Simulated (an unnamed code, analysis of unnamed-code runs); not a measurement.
**Al2ZnS4 (Fd-3m):Al_Zn, thermodynamic levels from a 56-atom cell**

Wanted: the transition levels of a antisite in Al2ZnS4 (Fd-3m), from a cell of 56 host atoms with 1 Zn taken out and 1 Al put in.

Method: place-levels on PBEsol runs: charge-transition levels and formation energies with image-charge correction and potential alignment at the atomic sites; PAW set soft_1, in the unnamed code.

### Step 1. Set-up

The cell holds 56 atoms: 17 Al, 7 Zn and 32 S. Its edges and angles: a = 9.974 Å, b = 9.974 Å, c = 9.974 Å, α = 90.0°, β = 90.0°, γ = 90.0°. It derives from Al2ZnS4 (space group Fd-3m). Nearest the centre at fractional (0.750, 0.750, 0.250): Al20 at 0.00 Å, S56 at 2.32 Å, S52 at 2.32 Å, S28 at 2.32 Å, S36 at 2.32 Å, Al15 at 4.13 Å, Al2 at 4.13 Å, Al3 at 4.13 Å.

The host's dielectric constants go in as inputs: 6.54 for the electrons alone, 11.03 with the ions, from a response run on this crystal (DFPT, PBEsol) at that run's own cell.

The cell's shortest repeat is 10.0 Å.

### Step 2. The runs of each charge state

A transition level is the Fermi level at which two charge states cost the same, so each charge needs its own total energy, at its own relaxed structure.

Random displacements of about 0.05 Å break the site symmetry at the start, so that the relaxation can reach a distorted minimum if there is one. Forces are taken at the zone centre alone. The cell holds 1 electron fewer than the neutral one, with a uniform background that keeps it neutral on the whole.

The sampling was tested on the host first: at the k-points planned (1x1x1 Gamma-centred) its energy lies 0.037 eV an atom from the dense-mesh value, so the final energies take a denser sampling.

One state's input; the others differ in charge, spin, start and seed, and in occupations where the table says so.

Contents of qp1.relax_smeared/input.yaml:

```yaml
crystal:
  lattice:
    - [9.97351626, 0.0, 0.0]
    - [0.0, 9.97351626, 0.0]
    - [0.0, 0.0, 9.97351626]
  atoms:
    - { symbol: Al, position: [0.375, 0.375, 0.625] }
    - { symbol: Al, position: [0.375, 0.875, 0.125] }
    - { symbol: Al, position: [0.875, 0.375, 0.125] }
    - { symbol: Al, position: [0.875, 0.875, 0.625] }
[... 1 atom line left out ...]
    - { symbol: Al, position: [0.375, 0.625, 0.375] }
    - { symbol: Al, position: [0.875, 0.125, 0.375] }
    - { symbol: Al, position: [0.875, 0.625, 0.875] }
[... 1 atom line left out ...]
    - { symbol: Al, position: [0.125, 0.625, 0.125] }
    - { symbol: Al, position: [0.625, 0.125, 0.125] }
    - { symbol: Al, position: [0.625, 0.625, 0.625] }
[... 1 atom line left out ...]
    - { symbol: Al, position: [0.125, 0.875, 0.375] }
    - { symbol: Al, position: [0.625, 0.375, 0.375] }
    - { symbol: Al, position: [0.625, 0.875, 0.875] }
[... 3 atom lines left out ...]
    - { symbol: Al, position: [0.75, 0.75, 0.25] }
[... 7 atom lines left out ...]
    - { symbol: S, position: [0.88407402, 0.61592598, 0.11592598] }
[... 7 atom lines left out ...]
    - { symbol: S, position: [0.88407402, 0.88407402, 0.38407402] }
[... 6 atom lines left out ...]
    - { symbol: S, position: [0.63407402, 0.36592598, 0.13407402] }
[... 2 atom lines left out ...]
    - { symbol: S, position: [0.13407402, 0.63407402, 0.36592598] }
[... 1 atom line left out ...]
    - { symbol: S, position: [0.63407402, 0.63407402, 0.86592598] }
[... 3 atom lines left out ...]
    - { symbol: S, position: [0.61592598, 0.88407402, 0.11592598] }
[... 3 atom lines left out ...]
    - { symbol: S, position: [0.61592598, 0.61592598, 0.38407402] }
  host:
    repeats: [1, 1, 1]
    atoms:
      - { symbol: Al, position: [0.375, 0.375, 0.625] }
      - { symbol: Al, position: [0.375, 0.875, 0.125] }
      # ... 54 more atoms of the perfect host
total_charge: 1
basis:
  ecutwfc: 420
  xc_grid: 2
hamiltonian:
  xc: pbesol
  pseudopotentials: { kind: paw, paw: { folder: soft_1 }, xc_functional: pbe }
kpoints:
  mp_grid: { grid: [1, 1, 1] }
scf:
  occupations: { method: fermi_dirac, width: 0.01 }
  max_iter: 80
output:
  forces: true
  charged_corrections:
    epsilon: 6.54
    static_epsilon: 11.03
    defect_position: [0.75, 0.75, 0.25]
relax:
  f_tol: 0.01
  max_steps: 80
  random_displacement: { amplitude: 0.05, seed: 1268 }
checkpoint:
  write: "../qp1.relax_smeared.run"
  compress: false
  write_wavefunctions: true
  write_every: 100000
```

Command:

```
$ dft run input.yaml --threads 4 --pin off --max-ram 7536MiB --backend cpu --events-out ev --progress --plain --runs-dir out
```

Defect states can disperse in a cell of this size, so the energy is taken again at a 2×2×2 shifted mesh, on the relaxed structure.

The run of this state that the levels use, under PBEsol:

Contents of qp1.point/input.yaml:

```yaml
crystal:
  checkpoint: "../qp1.relax_smeared.run"
  host: checkpoint
total_charge: 1
basis:
  ecutwfc: 420
  xc_grid: 2
hamiltonian:
  xc: pbesol
  pseudopotentials: { kind: paw, paw: { folder: soft_1 }, xc_functional: pbe }
kpoints:
  mp_grid: { grid: [2, 2, 2], shift: [0.5, 0.5, 0.5] }
scf:
  occupations: { method: fermi_dirac, width: 0.01 }
  max_iter: 80
output:
  forces: true
  eigenvalues: true
  charged_corrections:
    epsilon: 6.54
    static_epsilon: 11.03
    defect_position: [0.75, 0.75, 0.25]
  eigenstates: { localisation: true }
  populations: true
  band_densities: [{ bands: [v1, v1] }, { bands: [c1, c1] }]
  write_density: true
  write_potential: true
  volumetric_format: npy
checkpoint:
  read: "../qp1.relax_smeared.run"
  write: "../qp1.point.run"
  compress: false
  write_wavefunctions: false
  write_every: 100000
```

Relaxations under PBEsol at the zone centre alone; times on 4 threads of Arm Neoverse V2, shared host:

```
charge  moment (μB)  occupations    outcome  steps  largest displacement against the far atoms (Å)  time
     0            1  fermi-dirac  converged     10                                            0.07  88 s
    +1            0  fermi-dirac  converged      5                                            0.04  21 s
```

Single points under PBEsol at a 2×2×2 shifted mesh; times on 4 threads of Arm Neoverse V2, shared host:

```
charge  moment (μB)  occupations    outcome     time
     0            1  fermi-dirac  converged  2.4 min
    +1            0  fermi-dirac  converged     79 s
```

Distances (Å) from Al20 to the nearest atoms after relaxation with PBEsol:

```
charge  moment (μB)      1.      2.      3.      4.      5.      6.
     0            1  S 2.26  S 2.26  S 2.26  S 2.30  S 4.10  S 4.10
    +1            0  S 2.27  S 2.27  S 2.27  S 2.27  S 4.16  S 4.16
```

### Step 3. place-levels, PBEsol

A charged cell interacts with its images and the background, and its potential has another zero than the host's. place-levels removes the first by a point-charge model, screened by the static dielectric constant since the ions have relaxed around the charge, and the second by comparing potentials at atoms far from the defect.

The host is a run of the defect-free crystal in the same cutoffs, grids and k-points, so that basis and sampling errors cancel in part in the differences. Its band edges come from a run of the primitive cell that searches the zone for them. Chemical potentials are energies per atom of Zn (hcp) and Al (fcc), run with the same functional and cutoff.

Contents of levels.point.yaml:

```yaml
host:
  run: host.point.run
  levels_from: { run: edges.point.run }
states: [q0_M1.point.run, qp1.point.run]
geometry_from:
  q0_M1.point.run: q0_M1.relax_smeared.run
  qp1.point.run: qp1.relax_smeared.run
  host.point.run: host.relax.run
chemical_potentials:
  Zn:
    energy: -3280.905506
    dataset: "<sha256 of the dataset>"
  Al:
    energy: -524.554572
    dataset: <sha256 of the dataset>
epsilon: 6.54
static_epsilon: 11.03
vertical:
  - { from: qp1.point.run, to: qp1.point_neutral.run }
```

Command:

```
$ dft place-levels levels.point.yaml -- --threads 4 --pin off --max-ram 7536MiB
```

Numbers of over 12 decimals in the logs are rounded to 6 here.

The program printed:

```text
[... repeated set-up lines and file paths are left out, and long positions are rounded to six places ...]
(+1/0) 2.435 eV above the valence edge (+2.478 eV without the band-filling correction), in the conduction band
formation energy of charge +1: -1.629 eV with the Fermi level at the valence edge
formation energy of charge 0: +0.806 eV with the Fermi level at the valence edge
vertical +1 to 0: no energy, since no alignment is typed
  the change from vertical[0].from (qp1.point.run) to vertical[0].to (qp1.point_neutral.run): by its potential at epsilon 6.54 it stands at 0.750 0.750 0.250, with an rms radius of about 6.5 Å (3.8 3.8 3.8 Å across the planes of the cell's vectors); [...]
  edges by pbesol of host.levels_from (edges.point.run), its mesh sampled to repeats of 35.26 Å (the valence edge +0.101 eV and the conduction edge -0.305 eV from those of the host's own run), gap 2.373 eV; the host is sampled to repeats of 28.21 Å
  the defect's cells are sampled to repeats of 28.21 Å, like sampling
  charge +1: -60268.0287 eV with its correction of +0.116 eV, at epsilon 11.03, aligned at sites: -0.0699 eV, mean over 23 atomic sites at or beyond 4.99 Å from the defect at [0.7500, 0.7500, 0.2500], with +0.000000 for the charge's moments and without [...]
  charge 0: +0.000 eV for its dipole among its images, +0.031 omitted
  of states[1] (qp1.point.run): how wide its charge is, is not read beside other atoms or cores, and a band state would take no correction. [...]
  of states[0] (q0_M1.point.run): a band-filling correction moves a carrier to the host's band edge, which changes its energy by -0.044 eV; [...]
  of vertical[0].from (qp1.point.run): it parts from the run at its places by a charge that spreads by about 3.8 Å along one vector (1.7 Å or more is wide), by its potential at epsilon 6.54, taken for that of held ions (one typed too small widens it), where [...]
```

It took 0.19 s on 4 threads of Arm Neoverse V2, shared host.

Levels between the charges placed, in eV above the valence top:

```
        gap (eV)  (+1/0)
PBEsol      2.37    2.43
```

Corrections by state:

```
charge  moment (μB)  image terms and alignment (eV)  band filling (eV)  ε used  over the lowest of its charge, as the program ranks them, band filling apart (eV)
    +1          0.0                           0.116                  -   11.03                                                                              0.000
     0          1.0                           0.000             -0.044       -                                                                              0.000
```

The charged structures listed were also run neutral, and place-levels reads from each pair, by the potential or the spins, how wide the charge is by which they differ; that can be the carrier of either run.

```
charge  rms radius (Å)  spread where it is widest against the cell (Å)  wide from (Å)  reading
    +1             6.5                                            3.76           1.73     wide
```

The neutral runs of these pairs need not share the spin of the lowest neutral state, and very wide values only mean spread over the cell.

From the program's caveats on the states, each cut to its opening words:

- charge +1: how wide its charge is, is not read beside other atoms or cores, and a band state would take no correction
- charge 0 (1 μB): a band-filling correction moves a carrier to the host's band edge, which changes its energy by -0.044 eV
- charge 0 (1 μB): its sublattices stand up to 0.0471 Å off the host's, which by the two runs' forces adds about +0.03 eV to its energy against the host's, and moves the band [...]
- charge 0 (1 μB): its displacements don't fall off away from the defect: farther atoms stand 0.015 Å off the host's places
- charge 0 (1 μB): its moments are held at its close (magnetization.spin_locking), by a field of 0.025 eV a Bohr magneton, and its energy and levels are of the state that this [...]

Formation energies (eV), elemental references (Δμ(Zn) = 0.00 eV, Δμ(Al) = 0.00 eV):

```
charge  Fermi level at the valence top  at the conduction bottom
    +1                           -1.63                      0.74
     0                            0.81                      0.81
```

### Step 4. Effect of the sampling

The relaxations' own energies give the levels at their sampling, for comparison.

Contents of levels.relax_mesh.yaml:

```yaml
host:
  run: host.relax.run
  levels_from: { run: edges.relax.run }
states: [q0_M1.relax_smeared.run, qp1.relax_smeared.run]
chemical_potentials:
  Zn:
    energy: -3280.905506
    dataset: "<sha256 of the dataset>"
  Al:
    energy: -524.554572
    dataset: <sha256 of the dataset>
```

Command:

```
$ dft place-levels levels.relax_mesh.yaml -- --threads 4 --pin off --max-ram 7536MiB
```

The program printed:

```text
(+1/0) 2.077 eV above the valence edge, 0.296 eV under the conduction edge
formation energy of charge +1: -1.631 eV with the Fermi level at the valence edge
formation energy of charge 0: +0.446 eV with the Fermi level at the valence edge
  edges by pbesol of host.levels_from (edges.relax.run), its mesh sampled to repeats of 35.26 Å (the valence edge -0.002 eV and the conduction edge -0.007 eV from those of the host's own run), gap 2.373 eV; the host is sampled to repeats of 9.97 Å
[... the lines on each state left out ...]
```

Run time: 0.08 s. Hardware: 4 threads.

Levels between neighbouring charges, in eV above the valence top:

```
                       gap (eV)  (+1/0)
the zone centre alone      2.37    2.08
 a 2×2×2 shifted mesh      2.37    2.43
```

Going from the zone centre alone to a 2×2×2 shifted mesh moves formation energies against the elements by up to 0.36 eV; band-filling terms, which differ between samplings, are in these energies.

### Step 5. What came out

```json
{
 "gap of the host": "2.37 eV (PBEsol)",
 "level (plus 1/0)": "2.43 eV above the valence top, past the conduction bottom (2.48 eV above the valence top without the band-filling term)",
 "lowest of the charges placed, just above the valence top (0.02 eV)": "+1",
 "lowest of the charges placed, just below the conduction bottom (0.02 eV)": "+1",
 "lowest formation energy at mid-gap of the charges run, elemental references": "-0.44 eV"
}
```

What this shows: Of the charges placed (0 and +1), +1 is the lowest from 0.02 eV above the valence top to 0.02 eV below the conduction bottom, a gap of 2.37 eV. Charges above +1 and below 0 were not placed, so these runs say nothing of levels that involve them. States placed: +1 at 0 μB; 0 at 1 μB. Other spin states or structures, where not listed, weren't placed. The program finds carriers beyond a band edge of the host and adds a band-filling term at charge 0 (-0.04 eV); steps to such a charge show no bound level, and a defect level inside a band would be read the same way. Going from the zone centre alone to a 2×2×2 shifted mesh moves formation energies against the elements by up to 0.36 eV; band-filling terms, which differ between samplings, are in these energies. Limits: PBEsol makes the gap too small and tends to spread out bound carriers; force components of up to 0.22 eV/Å remain in a run at the final settings.

[Logs are printed without paths, hosts, clocks, repeated set-up lines and the standing remarks that a program may print on its own settings, such as how far it seeks lower states.]

[Hosts, paths, dates, database ids (printed as entryN), source tags and the programs' standing remarks are cut or masked in the printed files.]

[Where a table of states has a column of steps, it counts the stored structures, which are thinned; the runs took as many ionic steps or more.]

[A defect's name tells the site on which it was built; relaxed atoms can leave that site.]

[For some hosts the program warned that the k-mesh of the response run may be too coarse for force constants and the static dielectric constant; such warnings are not shown here.]
